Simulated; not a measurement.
# TaAlO4 (C2/m):Zr_Ta, thermodynamic levels from a 24-atom cell, part 2 of 2

Charge states of Zr_Ta in TaAlO4 (C2/m), set against the band edges. Model: a cell of 24 host atoms with 1 Ta taken out and 1 Zr put in.

Place-levels on PBEsol runs: charge-transition levels and formation energies with image-charge correction and potential alignment at the atomic sites; PAW set soft_1.

So far. Step 5 (place-levels, PBEsol, cutoff 200): Under PBEsol the gap is 4.09 eV, (0/−1) 0.34 eV. Step 6 (Levels against the band edges, PBEsol, cutoff 250): Under PBEsol the gap is 4.12 eV, (0/−1) 0.24 eV; the stage before (PBEsol) gave a gap of 4.09 eV and levels within 0.10 eV of these.

**7. place-levels, PBEsol, cutoff 380**

Contents of qm1.s2/input.yaml:

```yaml
crystal:
  checkpoint: "../qm1.relax.run"
  host: checkpoint
total_charge: -1
basis:
  ecutwfc: 380
  xc_grid: 2
hamiltonian:
  xc: pbesol
  pseudopotentials: { kind: paw, paw: { folder: soft_1 }, xc_functional: pbe }
kpoints:
  mp_grid: { grid: [2, 2, 2], shift: [0.5, 0.5, 0.5] }
scf:
  occupations: { method: fermi_dirac, width: 0.01 }
  max_iter: 60
output:
  forces: true
  eigenvalues: true
  charged_corrections:
    epsilon: [[3.73, 0.0, 0.13], [0.0, 4.07, 0.0], [0.13, 0.0, 3.92]]
    static_epsilon: [[10.35, 0.0, 1.0], [0.0, 13.87, 0.0], [1.0, 0.0, 10.21]]
    defect_position: [0.552922, 0.211689, 0.23172]
checkpoint:
  write: "../qm1.s2.run"
  compress: false
  write_wavefunctions: false
  write_every: 100000
```

It took 6.2 s on 4 threads of Arm Neoverse V1, shared host; peak memory 0.8 GiB.

Contents of levels.s2.yaml:

```yaml
host:
  run: host.s2.run
states: [qm1.s2.run, q0_M1.s2.run]
geometry_from:
  qm1.s2.run: qm1.relax.run
  q0_M1.s2.run: q0_M1.relax.run
  host.s2.run: host.relax.run
```

Launch:

```bash
> dft place-levels levels.s2.yaml -- --threads 4 --pin off --max-ram 15073MiB
```

Numbers of over 12 decimals in the logs are rounded to 6 here.

The log of the run:

```text
(0/-1) 0.274 eV above the valence edge, 3.842 eV under the conduction edge
  edges by pbesol, gap 4.116 eV; the host is sampled to repeats of 15.26 Å
[... the lines on each state left out ...]
```

The job ended after 0.1 s (4 threads).

Under PBEsol the gap is 4.12 eV, (0/−1) 0.27 eV; the stage before (PBEsol) gave a gap of 4.12 eV and levels within 0.04 eV of these.

**8. Placing the levels, PBEsol, cutoff 460**

qm1.s3/input.yaml, as its differences from qm1.s2/input.yaml of step 7:

```diff
@@ -5,3 +5,3 @@
 basis:
-  ecutwfc: 380
+  ecutwfc: 460
   xc_grid: 2
@@ -23,3 +23,3 @@
 checkpoint:
-  write: "../qm1.s2.run"
+  write: "../qm1.s3.run"
   compress: false
```

The job ended after 8.4 s (4 threads; peak memory 0.95 GiB).

Contents of levels.s3.yaml:

```yaml
host:
  run: host.s3.run
states: [qm1.s3.run, q0_M1.s3.run]
geometry_from:
  qm1.s3.run: qm1.relax.run
  q0_M1.s3.run: q0_M1.relax.run
  host.s3.run: host.relax.run
```

Launch:

```bash
> dft place-levels levels.s3.yaml -- --threads 4 --pin off --max-ram 15073MiB
```

The log of the run:

```text
(0/-1) 0.275 eV above the valence edge, 3.841 eV under the conduction edge
  edges by pbesol, gap 4.116 eV; the host is sampled to repeats of 15.26 Å
[... the lines on each state left out ...]
```

Run time: 0.1 s. Hardware: 4 threads.

Under PBEsol the gap is 4.12 eV, (0/−1) 0.28 eV; the stage before (PBEsol) gave a gap of 4.12 eV and levels within 0.00 eV of these.

**9. Placing the levels, PBEsol, cutoff 520**

qm1.s4/input.yaml, as its differences from qm1.s3/input.yaml of step 8:

```diff
@@ -5,3 +5,3 @@
 basis:
-  ecutwfc: 460
+  ecutwfc: 520
   xc_grid: 2
@@ -23,3 +23,3 @@
 checkpoint:
-  write: "../qm1.s3.run"
+  write: "../qm1.s4.run"
   compress: false
```

It took 9.4 s on 4 threads; peak memory 1 GiB; 36 s of CPU time.

Contents of levels.s4.yaml:

```yaml
host:
  run: host.s4.run
states: [qm1.s4.run, q0_M1.s4.run]
geometry_from:
  qm1.s4.run: qm1.relax.run
  q0_M1.s4.run: q0_M1.relax.run
  host.s4.run: host.relax.run
```

Launch:

```bash
> dft place-levels levels.s4.yaml -- --threads 4 --pin off --max-ram 15073MiB
```

The log of the run:

```text
(0/-1) 0.275 eV above the valence edge, 3.841 eV under the conduction edge
  edges by pbesol, gap 4.116 eV; the host is sampled to repeats of 15.26 Å
[... the lines on each state left out ...]
```

Run time: 0.1 s. Hardware: 4 threads.

Under PBEsol the gap is 4.12 eV, (0/−1) 0.28 eV; the stage before (PBEsol) gave a gap of 4.12 eV and levels within 0.00 eV of these.

**10. Placing the levels, PBEsol, cutoff 600**

qm1.s5/input.yaml, as its differences from qm1.s4/input.yaml of step 9:

```diff
@@ -5,3 +5,3 @@
 basis:
-  ecutwfc: 520
+  ecutwfc: 600
   xc_grid: 2
@@ -23,3 +23,3 @@
 checkpoint:
-  write: "../qm1.s4.run"
+  write: "../qm1.s5.run"
   compress: false
```

Run time: 12 s. Hardware: 4 threads; peak memory 1.2 GiB.

Contents of levels.s5.yaml:

```yaml
host:
  run: host.s5.run
states: [qm1.s5.run, q0_M1.s5.run]
geometry_from:
  qm1.s5.run: qm1.relax.run
  q0_M1.s5.run: q0_M1.relax.run
  host.s5.run: host.relax.run
```

Launch:

```bash
> dft place-levels levels.s5.yaml -- --threads 4 --pin off --max-ram 15073MiB
```

The log of the run:

```text
(0/-1) 0.275 eV above the valence edge, 3.841 eV under the conduction edge
  edges by pbesol, gap 4.116 eV; the host is sampled to repeats of 15.26 Å
[... the lines on each state left out ...]
```

The job ended after 0.1 s (4 threads).

Under PBEsol the gap is 4.12 eV, (0/−1) 0.28 eV; the stage before (PBEsol) gave a gap of 4.12 eV and levels within 0.00 eV of these.

**11. The ladder**

Levels between neighbouring charges, in eV above each run's own valence top:

```tsv
	gap (eV)	(0/−1)	CPU time a state at this stage (restarts are quicker than cold starts)
PBEsol, 2×2×2 shifted mesh	4.12	0.28	57 s
cutoff 200 eV	4.09	0.34	21 s
cutoff 250 eV	4.12	0.24	27 s
cutoff 380 eV	4.12	0.27	42 s
cutoff 460 eV	4.12	0.28	60 s
cutoff 520 eV	4.12	0.28	65 s
cutoff 600 eV	4.12	0.28	82 s
```

Cost of the single points in the series (mean over the states), on Arm Neoverse V1, shared host:

```tsv
setting	threads	wall time	peak memory (GiB)	SCF cycles	plane waves
cutoff 200 eV	4	5.6 s	0.52	14	1815
cutoff 250 eV	4	7.2 s	0.61	14	2557
cutoff 380 eV	4	11 s	0.87	14	4727
cutoff 460 eV	4	16 s	1.0	14	6347
cutoff 520 eV	4	17 s	1.1	14	7617
cutoff 600 eV	4	22 s	1.4	14	9429
```

**12. Summary of results**

```yaml
gap_of_the_host: 4.12 eV (PBEsol)
level_0_minus_1: 0.28 eV above the valence top
lowest_of_the_charges_placed_just_above_the_valence_top_0p02_ev: 0
lowest_of_the_charges_placed_just_below_the_conduction_bottom_0p02_ev: −1
lowest_formation_energy_at_mid_gap_of_the_charges_run_elemental_references: -0.15 eV
```

Of the charges placed (−1 and 0), the lowest changes at 0.28 eV (0/−1) above the valence top, in a gap of 4.12 eV. Charges above 0 and below −1 were not placed, so these runs say nothing of levels that involve them. States placed: 0 at 1 μB; −1 at 0 μB. Other spin states or structures, where not listed, weren't placed. Against the last setting (cutoff 600 eV) the levels differ by up to 0.06 eV at cutoff 200 eV, 0.04 eV at cutoff 250 eV, 0.00 eV at cutoff 380 eV, 0.00 eV at cutoff 460 eV, 0.00 eV at cutoff 520 eV; coarse members of the series are not the defect's levels. Zr is taken at its element; compounds, which aren't counted here, bound the chemical potentials and would shift these formation energies. Going from one point at (¼, ¼, ¼) to a 2×2×2 shifted mesh moves the levels that carry no band-filling term by up to 0.00 eV and formation energies against the elements by up to 0.02 eV. The program doubts the alignment of potentials for at least one state, a sign that the cell is small. What this leaves open: the images are only 6.4 Å apart; PBEsol makes the gap too small and tends to spread out bound carriers; where a gas molecule sets a chemical potential or the host's formation energy, its binding is uncorrected; spin–orbit coupling, which can matter with heavy atoms, is left out; force components of up to 0.14 eV/Å remain in a run at the final settings.

[Logs are printed without paths, hosts, clocks, repeated set-up lines and the standing remarks that a program may print on its own settings, such as how far it seeks lower states.]

[Hosts, paths, dates, database ids (printed as entryN), source tags and the programs' standing remarks are cut or masked in the printed files.]

[Where a table of states has a column of steps, it counts the stored structures, which are thinned; the runs took as many ionic steps or more.]

[A defect's name tells the site on which it was built; relaxed atoms can leave that site.]

[For some hosts the program warned that the k-mesh of the response run may be too coarse for force constants and the static dielectric constant; such warnings are not shown here.]
